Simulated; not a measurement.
# C_Si in SiC (F-43m), charge +1

One charge state (+1) of a antisite in SiC (F-43m), run in a cell of 54 host atoms with 1 Si taken out and 1 C put in.

Main program and level: unnamed code; plane-wave PAW DFT, r2SCAN; relaxation and single points of a defect supercell at fixed charge in a uniform background.

### Step 1. Set-up

The cell holds 54 atoms: 26 Si and 28 C. Its edges and angles: a = 9.242 Å, b = 9.242 Å, c = 9.242 Å, α = 60.0°, β = 60.0°, γ = 60.0°. It derives from SiC (space group F-43m). Nearest the centre at fractional (0.333, 0.667, 0.667): C35 at 0.00 Å, C18 at 1.89 Å, C30 at 1.89 Å, C36 at 1.89 Å, C34 at 1.89 Å, Si53 at 3.08 Å, Si51 at 3.08 Å, Si47 at 3.08 Å. The cell carries charge +1.

Screening for the image-charge correction: ε∞ = 7.01, ε0 = 10.34, computed on the host (DFPT, PBEsol, on the LDA cell), and a cell off the functional's own equilibrium shifts the ionic part.

The cell's shortest repeat is 9.2 Å.

Spin is on, and the cell's moment is fixed at 1 μB.

### Step 2. Geometry, r2SCAN

Each atom starts 0.05 Å or so off its site in a random direction: a symmetric start keeps its symmetry, and would miss off-centre moves and Jahn–Teller distortions. Forces are taken on a 2×2×2 shifted mesh. The cell holds 1 electron fewer than the neutral one, with a uniform background that keeps it neutral on the whole. The electron count is odd, so at least one spin is unpaired; this run locks the moment at 1 μB.

Input file qp1_M1.relax/input.yaml:

```yaml
crystal:
  lattice:
    - [0.0, 6.53484224, 6.53484224]
    - [6.53484224, 0.0, 6.53484224]
    - [6.53484224, 6.53484224, 0.0]
  atoms:
    - { symbol: Si, position: [0.0, 0.0, 0.0] }
    - { symbol: C, position: [0.08333333, 0.08333333, 0.08333333] }
    - { symbol: Si, position: [0.0, 0.0, 0.33333333] }
    - { symbol: C, position: [0.08333333, 0.08333333, 0.41666667] }
    - { symbol: Si, position: [0.0, 0.0, 0.66666667] }
    - { symbol: C, position: [0.08333333, 0.08333333, 0.75] }
    - { symbol: Si, position: [0.0, 0.33333333, 0.0] }
    - { symbol: C, position: [0.08333333, 0.41666667, 0.08333333] }
    - { symbol: Si, position: [0.0, 0.33333333, 0.33333333] }
    - { symbol: C, position: [0.08333333, 0.41666667, 0.41666667] }
    - { symbol: Si, position: [0.0, 0.33333333, 0.66666667] }
    - { symbol: C, position: [0.08333333, 0.41666667, 0.75] }
    - { symbol: Si, position: [0.0, 0.66666667, 0.0] }
    - { symbol: C, position: [0.08333333, 0.75, 0.08333333] }
    - { symbol: Si, position: [0.0, 0.66666667, 0.33333333] }
    - { symbol: C, position: [0.08333333, 0.75, 0.41666667] }
    - { symbol: Si, position: [0.0, 0.66666667, 0.66666667] }
    - { symbol: C, position: [0.08333333, 0.75, 0.75] }
    - { symbol: Si, position: [0.33333333, 0.0, 0.0] }
    - { symbol: C, position: [0.41666667, 0.08333333, 0.08333333] }
    - { symbol: Si, position: [0.33333333, 0.0, 0.33333333] }
    - { symbol: C, position: [0.41666667, 0.08333333, 0.41666667] }
    - { symbol: Si, position: [0.33333333, 0.0, 0.66666667] }
    - { symbol: C, position: [0.41666667, 0.08333333, 0.75] }
    - { symbol: Si, position: [0.33333333, 0.33333333, 0.0] }
    - { symbol: C, position: [0.41666667, 0.41666667, 0.08333333] }
    - { symbol: Si, position: [0.33333333, 0.33333333, 0.33333333] }
    - { symbol: C, position: [0.41666667, 0.41666667, 0.41666667] }
    - { symbol: Si, position: [0.33333333, 0.33333333, 0.66666667] }
    - { symbol: C, position: [0.41666667, 0.41666667, 0.75] }
    - { symbol: Si, position: [0.33333333, 0.66666667, 0.0] }
    - { symbol: C, position: [0.41666667, 0.75, 0.08333333] }
    - { symbol: Si, position: [0.33333333, 0.66666667, 0.33333333] }
    - { symbol: C, position: [0.41666667, 0.75, 0.41666667] }
    - { symbol: C, position: [0.33333333, 0.66666667, 0.66666667] }
    - { symbol: C, position: [0.41666667, 0.75, 0.75] }
    - { symbol: Si, position: [0.66666667, 0.0, 0.0] }
    - { symbol: C, position: [0.75, 0.08333333, 0.08333333] }
    - { symbol: Si, position: [0.66666667, 0.0, 0.33333333] }
    - { symbol: C, position: [0.75, 0.08333333, 0.41666667] }
    - { symbol: Si, position: [0.66666667, 0.0, 0.66666667] }
    - { symbol: C, position: [0.75, 0.08333333, 0.75] }
    - { symbol: Si, position: [0.66666667, 0.33333333, 0.0] }
    - { symbol: C, position: [0.75, 0.41666667, 0.08333333] }
    - { symbol: Si, position: [0.66666667, 0.33333333, 0.33333333] }
    - { symbol: C, position: [0.75, 0.41666667, 0.41666667] }
    - { symbol: Si, position: [0.66666667, 0.33333333, 0.66666667] }
    - { symbol: C, position: [0.75, 0.41666667, 0.75] }
    - { symbol: Si, position: [0.66666667, 0.66666667, 0.0] }
    - { symbol: C, position: [0.75, 0.75, 0.08333333] }
    - { symbol: Si, position: [0.66666667, 0.66666667, 0.33333333] }
    - { symbol: C, position: [0.75, 0.75, 0.41666667] }
    - { symbol: Si, position: [0.66666667, 0.66666667, 0.66666667] }
    - { symbol: C, position: [0.75, 0.75, 0.75] }
  host:
    repeats: [3, 3, 3]
    atoms:
      - { symbol: Si, position: [0.0, 0.0, 0.0] }
      - { symbol: C, position: [0.25, 0.25, 0.25] }
total_charge: 1
basis:
  ecutwfc: 500
  xc_grid: 2
hamiltonian:
  xc: r2scan
kpoints:
  mp_grid: { grid: [2, 2, 2], shift: [0.5, 0.5, 0.5] }
magnetization:
  spin_polarized: true
  initial_magnetization: 1
  spin_locking: { lock_magnetization: hard }
scf:
  occupations: { method: fixed }
  max_iter: 60
output:
  forces: true
  charged_corrections:
    epsilon: 7.01
    static_epsilon: 10.34
    defect_position: [0.333333, 0.666667, 0.666667]
relax:
  f_tol: 0.02
  max_steps: 80
  random_displacement: { amplitude: 0.05, seed: 1927 }
checkpoint:
  write: "../qp1_M1.relax.run"
  compress: false
  write_wavefunctions: true
  write_every: 100000
```

Command:

```console
> dft run input.yaml --threads 4 --pin off --max-ram 7536MiB --backend cpu --events-out ev --progress --plain --runs-dir out
```

Numbers of over 12 decimals in the logs are rounded to 6 here.

Output:

```text
[... repeated set-up lines and file paths are left out, and long positions are rounded to six places ...]
Warning: This run holds its total moment fixed (magnetization.spin_locking.lock_magnetization: hard) and mixes its density by anderson or broyden (scf.mixing.algorithm, typed or taken by auto). [...]
Engine: dft, aarch64-unknown-linux-gnu
Pseudopotentials: kind: paw
Pseudopotential: Si, paw, valence charge 4, recommended cutoff 500 eV (meta_gga), Si.paw
Pseudopotential: C, paw, valence charge 4, recommended cutoff 500 eV (meta_gga), C.paw
Functional definition: r2SCAN
  parameter k0 = 0.174
  parameter k1 = 0.065
  parameter a1 = 4.9479
  exchange = r2scan_x(k0 = k0, k1 = k1, a1 = a1)
  correlation = r2scan_c
Crystal: 54 atoms, lattice volume = 558.130 Å³
Basis set: ecut = 500 eV, 14163 PW (Γ), exchange–correlation on 144×144×144 points (8 copies of the dense FFT grid, shifted against one another)
Bands: 162, of which v1, the nominal top of the filled ones, is band 108 counted from 1 (107 counted from 0)
Symmetry: 1 space group operations
k-points: 4 of 8 (time reversal used)
Non-local potential: Si, projectors of the file, l = 0: 2, l = 1: 2, l = 2: 2
Non-local potential: C, projectors of the file, l = 0: 2, l = 1: 2, l = 2: 1
PAW form: soft (Blöchl's): semilocal exchange-correlation on the pseudo side does not see the compensation charge
PAW frozen core: Si, regenerated for the run's functional (the file was generated under x = pbe(κ = 0.804, μ = 0.219515), c = pbe(β = 0.066725))
PAW frozen core: C, regenerated for the run's functional (the file was generated under x = pbe(κ = 0.804, μ = 0.219515), c = pbe(β = 0.066725))
PAW one-centre angular grid: Si, 302 points (default); XC on 160 Gauss nodes
PAW one-centre angular grid: C, 302 points (default); XC on 239 of its mesh's 2573 points in the sphere
Initial density: superposition of atomic densities (chi_scale 0.1, normalization cell)
Starting moments: Σ|m| = 1 μB on 54 of 54 sites
Initial wavefunctions: pseudopotential atomic-orbital guess
Functional: x = r2scan, c = r2scan; τ floored in thin density (d = 2e-4 eV/Å³)
SCF iter   1: F=—  HF=-23715.635767 eV  |F-HF|=—  |Δ(HF+E_count)|=         —  Δρ=7.31e-2 (↑7.31e-2 ↓7.19e-2)  dr2=1.44e2  dr2_τ=3.82e0  dr2_m=2.14e-2  M=1.000 μB ∫|m|=1.002 μB  β_m=1.20  ethr=3.10e-3  ⟨swp⟩=4.0  Hψ=4490  notcnv=0  defer=414
preconditioner: auto → Resta (q_TF=auto, 2.327 Å⁻¹)  ε∞=3.9  [insulator: Δε(μ)=0.087 eV  Ē_g=13.507 eV  n_scr=112 (ndim 8)  ℏωp=23.0 eV  f_vac=0.000  ε∞_Penn≈3.9]
spin=Collinear: Resta preconditioning applied to the charge; magnetization (m = ρ↑ − ρ↓) channel mixes plain (no charge-response kernel on spin).
SCF iter   2: F=—  HF=-23688.784136 eV  |F-HF|=—  |Δ(HF+E_count)|=    2.69e1  Δρ=4.22e-2 (↑4.22e-2 ↓4.17e-2)  dr2=4.67e1  dr2_τ=3.34e-1  dr2_m=5.53e-3  M=1.000 μB ∫|m|=1.117 μB  β_m=1.20  ethr=3.10e-3  ⟨swp⟩=3.0  Hψ=2276  notcnv=0  defer=419  κ⁻¹=1.0e0(r=1)
SCF iter   3: F=—  HF=-23680.232072 eV  |F-HF|=—  |Δ(HF+E_count)|=    8.55e0  Δρ=1.64e-2 (↑1.64e-2 ↓1.64e-2)  dr2=4.64e0  dr2_τ=1.77e-2  dr2_m=2.47e-3  M=1.000 μB ∫|m|=1.219 μB  β_m=1.20  ethr=3.10e-3  ⟨swp⟩=3.0  Hψ=1985  notcnv=0  defer=419  κ⁻¹=7.6e-2(r=2)
SCF iter   4: F=—  HF=-23680.533036 eV  |F-HF|=—  |Δ(HF+E_count)|=   3.01e-1  Δρ=1.04e-2 (↑1.04e-2 ↓1.04e-2)  dr2=1.44e0  dr2_τ=8.26e-3  dr2_m=1.35e-4  M=1.000 μB ∫|m|=1.179 μB  β_m=1.20  ethr=2.16e-3  ⟨swp⟩=3.0  Hψ=1937  notcnv=0  defer=420  κ⁻¹=5.8e-3(r=3)
SCF iter   5: F=—  HF=-23680.757383 eV  |F-HF|=—  |Δ(HF+E_count)|=   2.24e-1  Δρ=2.99e-3 (↑2.93e-3 ↓2.99e-3)  dr2=1.45e-1  dr2_τ=1.07e-3  dr2_m=2.58e-4  M=1.000 μB ∫|m|=1.143 μB  β_m=1.20  ethr=6.68e-4  ⟨swp⟩=3.0  Hψ=1573  notcnv=0  defer=418  κ⁻¹=4.9e-4(r=4)
SCF iter   6: F=—  HF=-23680.775836 eV  |F-HF|=—  |Δ(HF+E_count)|=   1.85e-2  Δρ=7.30e-4 (↑7.30e-4 ↓6.64e-4)  dr2=8.48e-3  dr2_τ=1.05e-4  dr2_m=2.25e-4  M=1.000 μB ∫|m|=1.154 μB  β_m=1.20  ethr=6.72e-5  ⟨swp⟩=2.8  Hψ=1707  notcnv=0  defer=420  κ⁻¹=8.6e-5(r=5)
SCF iter   7: F=—  HF=-23680.776992 eV  |F-HF|=—  |Δ(HF+E_count)|=   1.16e-3  Δρ=4.80e-4 (↑4.80e-4 ↓4.76e-4)  dr2=2.80e-3  dr2_τ=2.32e-5  dr2_m=1.11e-5  M=1.000 μB ∫|m|=1.155 μB  β_m=1.20  ethr=3.95e-6  ⟨swp⟩=2.4  Hψ=1631  notcnv=0  defer=420  κ⁻¹=1.4e-5(r=6)
SCF iter   8: F=—  HF=-23680.777289 eV  |F-HF|=—  |Δ(HF+E_count)|=   2.97e-4  Δρ=2.28e-4 (↑2.27e-4 ↓2.28e-4)  dr2=5.77e-4  dr2_τ=6.82e-6  dr2_m=4.49e-6  M=1.000 μB ∫|m|=1.154 μB  β_m=1.20  ethr=1.30e-6  ⟨swp⟩=2.0  Hψ=1581  notcnv=0  defer=420  κ⁻¹=3.1e-6(r=7)
SCF iter   9: F=—  HF=-23680.777564 eV  |F-HF|=—  |Δ(HF+E_count)|=   2.74e-4  Δρ=6.16e-5 (↑6.16e-5 ↓5.91e-5)  dr2=6.27e-5  dr2_τ=7.22e-7  dr2_m=1.18e-6  M=1.000 μB ∫|m|=1.154 μB  β_m=1.20  ethr=2.68e-7  ⟨swp⟩=2.8  Hψ=1796  notcnv=0  defer=420  κ⁻¹=6.6e-7(r=8)
SCF iter  10: F=—  HF=-23680.777590 eV  |F-HF|=—  |Δ(HF+E_count)|=   2.60e-5  Δρ=2.44e-5 (↑2.38e-5 ↓2.44e-5)  dr2=1.01e-5  dr2_τ=6.77e-8  dr2_m=7.42e-8  M=1.000 μB ∫|m|=1.154 μB  β_m=1.20  ethr=2.92e-8  ⟨swp⟩=2.0  Hψ=1605  notcnv=0  defer=420  κ⁻¹=2.6e-7(r=8)
SCF iter  11: F=—  HF=-23680.777585 eV  |F-HF|=—  |Δ(HF+E_count)|=   4.75e-6  Δρ=1.16e-5 (↑1.14e-5 ↓1.16e-5)  dr2=2.17e-6  dr2_τ=1.32e-8  dr2_m=3.32e-8  M=1.000 μB ∫|m|=1.154 μB  β_m=1.20  ethr=4.65e-9  ⟨swp⟩=3.0  Hψ=3048  notcnv=0  κ⁻¹=8.3e-7(r=8)
SCF iter  12: F=-23680.777583 eV  HF=-23680.777583 eV  |F-HF|=3.36e-7  |Δ(HF+E_count)|=   1.77e-6  Δρ=6.05e-6 (↑6.02e-6 ↓6.05e-6)  dr2=6.14e-7  dr2_τ=3.91e-9  dr2_m=4.10e-9  M=1.000 μB ∫|m|=1.154 μB  ethr=1.01e-9  ⟨swp⟩=2.6  Hψ=2337  notcnv=0
SCF 1 converged in 12 iterations: F = -23680.777583 eV  dr2 = 6.14e-7
  greatest PAW one-centre occupation: 0.666 electrons in one spin orbital (limit 2), on the C atom at site 49 (counted from 0), in its partial waves of l = 0
relax step   1: F+E_penalty+E_count = -23680.77758308 eV  Δ(F+E_penalty+E_count) = +0.000e0 eV  max|allowed force component| = 2.469e0 eV/Å  Δτ_max = 0.0000 Å  (12 SCF iters, dr2 threshold 1.00e-5 eV, accepted)
[... the SCF cycles and remarks between the steps are left out from here to the last step ...]
relax step   2: F+E_penalty+E_count = -23682.87195580 eV  Δ(F+E_penalty+E_count) = -2.094e0 eV  max|allowed force component| = 1.191e0 eV/Å  Δτ_max = 0.1462 Å  (8 SCF iters, dr2 threshold 1.00e-4 eV, accepted)
relax step   3: F+E_penalty+E_count = -23683.60851836 eV  Δ(F+E_penalty+E_count) = -7.366e-1 eV  max|allowed force component| = 1.347e-1 eV/Å  Δτ_max = 0.0926 Å  (7 SCF iters, dr2 threshold 8.87e-5 eV, accepted)
relax step   4: F+E_penalty+E_count = -23683.61370799 eV  Δ(F+E_penalty+E_count) = -5.190e-3 eV  max|allowed force component| = 2.664e-2 eV/Å  Δτ_max = 0.0115 Å  (8 SCF iters, dr2 threshold 1.13e-6 eV, accepted)
relax step   5: F+E_penalty+E_count = -23683.61393453 eV  Δ(F+E_penalty+E_count) = -2.265e-4 eV  max|allowed force component| = 1.210e-2 eV/Å  Δτ_max = 0.0014 Å  (8 SCF iters, accepted)
relax step   6: F+E_penalty+E_count = -23683.61394917 eV  Δ(F+E_penalty+E_count) = -1.464e-5 eV  max|allowed force component| = 3.778e-3 eV/Å  Δτ_max = 0.0005 Å  (4 SCF iters, accepted)
relax step   7: F+E_penalty+E_count = -23683.61395111 eV  Δ(F+E_penalty+E_count) = -1.941e-6 eV  max|allowed force component| = 9.835e-4 eV/Å  Δτ_max = 0.0002 Å  (4 SCF iters, accepted)
relax step   8: F+E_penalty+E_count = -23683.61395131 eV  Δ(F+E_penalty+E_count) = -1.958e-7 eV  max|allowed force component| = 4.370e-4 eV/Å  Δτ_max = 0.0001 Å  (3 SCF iters, accepted)
SCF iter   1: F=—  HF=-23683.613951 eV  |F-HF|=—  |Δ(HF+E_count)|=         —  Δρ=4.42e-6 (↑2.34e-6 ↓4.42e-6)  dr2=1.69e-7  dr2_τ=1.36e-8  dr2_m=9.42e-9  M=1.000 μB ∫|m|=1.165 μB  β_m=1.20  ethr=4.65e-10  ⟨swp⟩=4.0  Hψ=3470  notcnv=0  defer=382
SCF iter   2: F=—  HF=-23683.613951 eV  |F-HF|=—  |Δ(HF+E_count)|=   1.46e-8  Δρ=3.37e-6 (↑2.35e-6 ↓3.37e-6)  dr2=1.18e-7  dr2_τ=2.13e-10  dr2_m=1.95e-9  M=1.000 μB ∫|m|=1.165 μB  β_m=1.20  ethr=7.86e-11  ⟨swp⟩=2.2  Hψ=2174  notcnv=0  defer=382  κ⁻¹=1.0e0(r=1)
SCF iter   3: F=-23683.613951 eV  HF=-23683.613951 eV  |F-HF|=4.38e-9  |Δ(HF+E_count)|=   1.37e-8  Δρ=1.69e-6 (↑1.69e-6 ↓1.40e-6)  dr2=3.00e-8  dr2_τ=9.19e-11  dr2_m=1.25e-10  M=1.000 μB ∫|m|=1.165 μB  ethr=4.65e-11  ⟨swp⟩=3.1  Hψ=3049  notcnv=0
SCF 9 converged in 3 iterations: F = -23683.613951 eV  dr2 = 3.00e-8
relax step   9: F+E_penalty+E_count = -23683.61395140 eV  Δ(F+E_penalty+E_count) = -8.553e-8 eV  max|allowed force component| = 5.299e-4 eV/Å  Δτ_max = 0.0000 Å  (3 SCF iters, accepted)
NSCF: frozen V_eff on 4 k-points
the band table was solved once a step of the walk had ended and its energy, with any forces and stress, was formed, with the checks that follow a solve (7274 applications of the Hamiltonian). They found nothing against the state; [...]
iter 1 solved again at ethr=1.40e-11 eV; its pass at ethr=3.10e-3 eV (dr2=3.02e-8 eV) is discarded
SCF iter   1: F=—  HF=-23683.613951 eV  |F-HF|=—  |Δ(HF+E_count)|=         —  Δρ=1.69e-6 (↑1.69e-6 ↓1.40e-6)  dr2=3.00e-8  dr2_τ=9.15e-11  dr2_m=1.25e-10  M=1.000 μB ∫|m|=1.165 μB  β_m=1.20  ethr=1.40e-11  ⟨swp⟩=1.0  Hψ=3624  notcnv=0
SCF iter   2: F=-23683.613951 eV  HF=-23683.613951 eV  |F-HF|=1.82e-9  |Δ(HF+E_count)|=  2.18e-10  Δρ=1.14e-6 (↑1.14e-6 ↓9.54e-7)  dr2=1.38e-8  dr2_τ=3.16e-11  dr2_m=5.72e-11  M=1.000 μB ∫|m|=1.165 μB  ethr=1.40e-11  ⟨swp⟩=2.0  Hψ=2188  notcnv=0
SCF 10 converged in 2 iterations: F = -23683.613951 eV  dr2 = 1.38e-8
NSCF: frozen V_eff on 4 k-points
the band table was solved once a step of the walk had ended and its energy, with any forces and stress, was formed, with the checks that follow a solve (4667 applications of the Hamiltonian). They found nothing against the state; [...]
SCF converged after 2 iterations
Stability not checked: this state was not tested for a lower state beside it, because the mixer in use, unlike msr1, does not test its closes by its own steps (another_mixer; see scf.mixing.algorithm and scf.lower_state_search)
Magnetization: 1.0000 μB (108.0000 up, 107.0000 down)
Absolute magnetization: 1.1678 μB (∫|ρ↑−ρ↓|, with the PAW one-centre terms)
Spin contamination: 0.0009 ħ² per cell (⟨S²⟩ above its minimum at these occupations)
Per-site moments (μB) at R_I (Å): [(0.0010218, 0.775816), (0.020686, 0.775816), (0.000955439, 0.776269), [... 51 left out ...]
Free energy (F): -23683.613951 eV
Harris-Foulkes:  -23683.613951 eV  (|F-HF|=1.82e-9)
Internal energy: -23683.613951 eV  (E = F + TS)
E sigma→0 (E₀):  -23683.613951 eV
Fermi energy:    9.209466 (↑ 9.138014, ↓ 9.209466) eV
--- Per-component energies (eV) ---
  E_band       = 643.574219
  E_kinetic    = 3665.399952
  E_local      = -2885.317816  (includes V_loc(G=0)·N_el)
  E_nonlocal   = 1354.408937
  E_hartree    = 894.727085
  E_xc         = -2708.199871
  E_vxc        = -3184.969495  (∫ρ·V_xc dr)
  E_paw        = -16324.942629  (= ΣΔE_a)
  E_vpaw       = -245.931908  (= ΣTr[D̂ρ^β])
  E_aug_tail   = 0.000218  (compensation charges beyond the density's cutoff)
  E_vtau       = 150.530185  (kinetic-family band-sum trace: ∫τ·v_τ [+ j·A + Jᵃ·Aᵃ] dr)
  E_ewald      = -7677.008906
  E_core_change = -2.680922  (= ΣΔE_core)
  E_smearing   = -0.000000  (= −TS)
  E_closure    = 0.000000  (closes the sum)
  E_deformation_potential = 17.858871  (in the stress; not in F)
  Σ components = -23683.613951   (vs F -23683.613951, Δ=0.00e0)
--- Forces (eV/Å), atoms counted from 1 ---
  atom   1  Si    -0.00008780     0.00006927    -0.00007226
  atom   2  C      0.00011994    -0.00018172     0.00001438
  [... 14 atoms left out ...]
  atom  17  Si    -0.00004427     0.00013883    -0.00000908
  atom  18  C      0.00019686    -0.00029988    -0.00009152
  [... 2 atoms left out ...]
  atom  21  Si    -0.00002345     0.00007608    -0.00001889
  [... 7 atoms left out ...]
  atom  29  Si    -0.00016205     0.00013034    -0.00018984
  atom  30  C      0.00032267    -0.00027213     0.00009054
  [... 2 atoms left out ...]
  atom  33  Si    -0.00019152     0.00003397    -0.00004092
  atom  34  C      0.00037164    -0.00000803    -0.00020116
  atom  35  C     -0.00048789     0.00005710    -0.00004685
  atom  36  C      0.00048165    -0.00002997     0.00019293
  [... 14 atoms left out ...]
  atom  51  Si    -0.00022482     0.00007430     0.00002609
  [... 3 atoms left out ...]
  max |Σ_I F_I| component: 2.27e-3 eV/Å
--- Charged-cell corrections in eV (Makov–Payne, q = +1.000 e, ε = 10.340) ---
  F (periodic)     = -23683.613951  (uncorrected; the corrections below are reported, never added to it)
  E_corr1          = +0.244266  (monopole, q²α_M/2εL)
  F Makov-Payne    = -23683.369686  (F + E_corr1; no measured alignment; for a localised charge, not one spread in a band: unchecked)
  no potential alignment in this run, which stands beside a crystal: run the host's input off dft write-host-input, and read the two finished runs by dft place-levels (neither reads a slab, a wire or a sheet, whose cell leaves a vacuum)
--- Band table (eV; the first three rows and the last of 8) ---
  k-point 0 ↑: bands = ["-6.9474", "-5.9861", "-5.4447", "-5.0034", [... 154 left out ...] "17.6840", "17.7420", "18.0599", "18.0625"]
  k-point 1 ↑: bands = ["-6.6664", "-6.1998", "-5.8181", "-5.5046", [... 154 left out ...] "17.7308", "17.8318", "17.8445", "17.8910"]
  [... further k-points left out ...]
--- Relaxed structure (9 steps of the walk, 9 accepted, 0 SCFs on fresh bases) ---
  F+E_penalty+E_count = -23683.61395140 eV   max|allowed force component| = 5.299e-4 eV/Å
  atoms:
    - { symbol: Si, position: [1.0707329650203338e-5, -0.000261, -2.3906413864072215e-5] }
    - { symbol: C, position: [0.083460, 0.082769, 0.082745] }
    [... 14 atoms left out ...]
    - { symbol: Si, position: [0.005182, 0.665159, 0.665425] }
    - { symbol: C, position: [0.108674, 0.741075, 0.740999] }
    [... 2 atoms left out ...]
    - { symbol: Si, position: [0.332594, -0.003108, 0.337768] }
    [... 7 atoms left out ...]
    - { symbol: Si, position: [0.332486, 0.337857, 0.665425] }
    - { symbol: C, position: [0.408461, 0.441258, 0.741005] }
    [... 2 atoms left out ...]
    - { symbol: Si, position: [0.332487, 0.665162, 0.338134] }
    - { symbol: C, position: [0.408507, 0.741127, 0.440943] }
    - { symbol: C, position: [0.333598, 0.666367, 0.667309] }
    - { symbol: C, position: [0.408250, 0.740878, 0.740852] }
    [... 14 atoms left out ...]
    - { symbol: Si, position: [0.664210, 0.665263, 0.337790] }
    [... 3 atoms left out ...]
```

It took 7.5 min on 4 threads of Arm Neoverse V1, shared host; peak memory 3.3 GiB.

Step by step:

| step | energy less that of the first step (eV) | largest force component (eV/Å) |
| --- | --- | --- |
| 1 | 0.0000 | 2.4690 |
| 2 | -2.0944 | 1.1915 |
| 3 | -2.8309 | 0.1347 |
| 4 | -2.8361 | 0.0266 |
| 5 | -2.8364 | 0.0121 |
| 6 | -2.8364 | 0.0038 |
| 7 | -2.8364 | 0.0010 |
| 8 | -2.8364 | 0.0004 |
| 9 | -2.8364 | 0.0005 |

The atoms that moved most (Å, from the sites as typed, ahead of the random displacement, the mean shift of all atoms taken out):

```
atom      dx      dy      dz  length
 C36  -0.114  -0.113  -0.112   0.196
 C18  -0.111   0.108   0.110   0.190
 C30   0.108  -0.111   0.109   0.189
 C34   0.106   0.107  -0.109   0.186
Si33   0.027   0.027  -0.013   0.041
Si29   0.027  -0.012   0.026   0.040
Si17  -0.012   0.027   0.026   0.040
Si51   0.026   0.014  -0.023   0.037
```

The largest force component ends at 0.0005 eV/Å, within the tolerance of 0.02 eV/Å. The energy fell by 2.84 eV, counted from the randomly displaced start.

Neighbours of C35 at the end:

```
atom  distance (Å)
 C36         1.681
 C18         1.697
 C30         1.699
 C34         1.708
Si31         3.041
Si23         3.043
Si53         3.043
Si13         3.045
Si25         3.045
 Si5         3.047
Si47         3.048
Si17         3.049
Si29         3.050
Si21         3.050
Si51         3.050
Si33         3.053
```

Among the atoms that came to bonding distance: C18–C35 1.70 Å (from 1.89); C30–C35 1.70 Å (from 1.89); C34–C35 1.71 Å (from 1.89).

[end of part 1 of 2]

[Logs are printed without paths, hosts, clocks, repeated set-up lines and the standing remarks that a program may print on its own settings, such as how far it seeks lower states.]

[Hosts, paths, dates, database ids (printed as entryN), source tags and the programs' standing remarks are cut or masked in the printed files.]

[A defect's name tells the site on which it was built; relaxed atoms can leave that site.]

[For some hosts the program warned that the k-mesh of the response run may be too coarse for force constants and the static dielectric constant; such warnings are not shown here.]
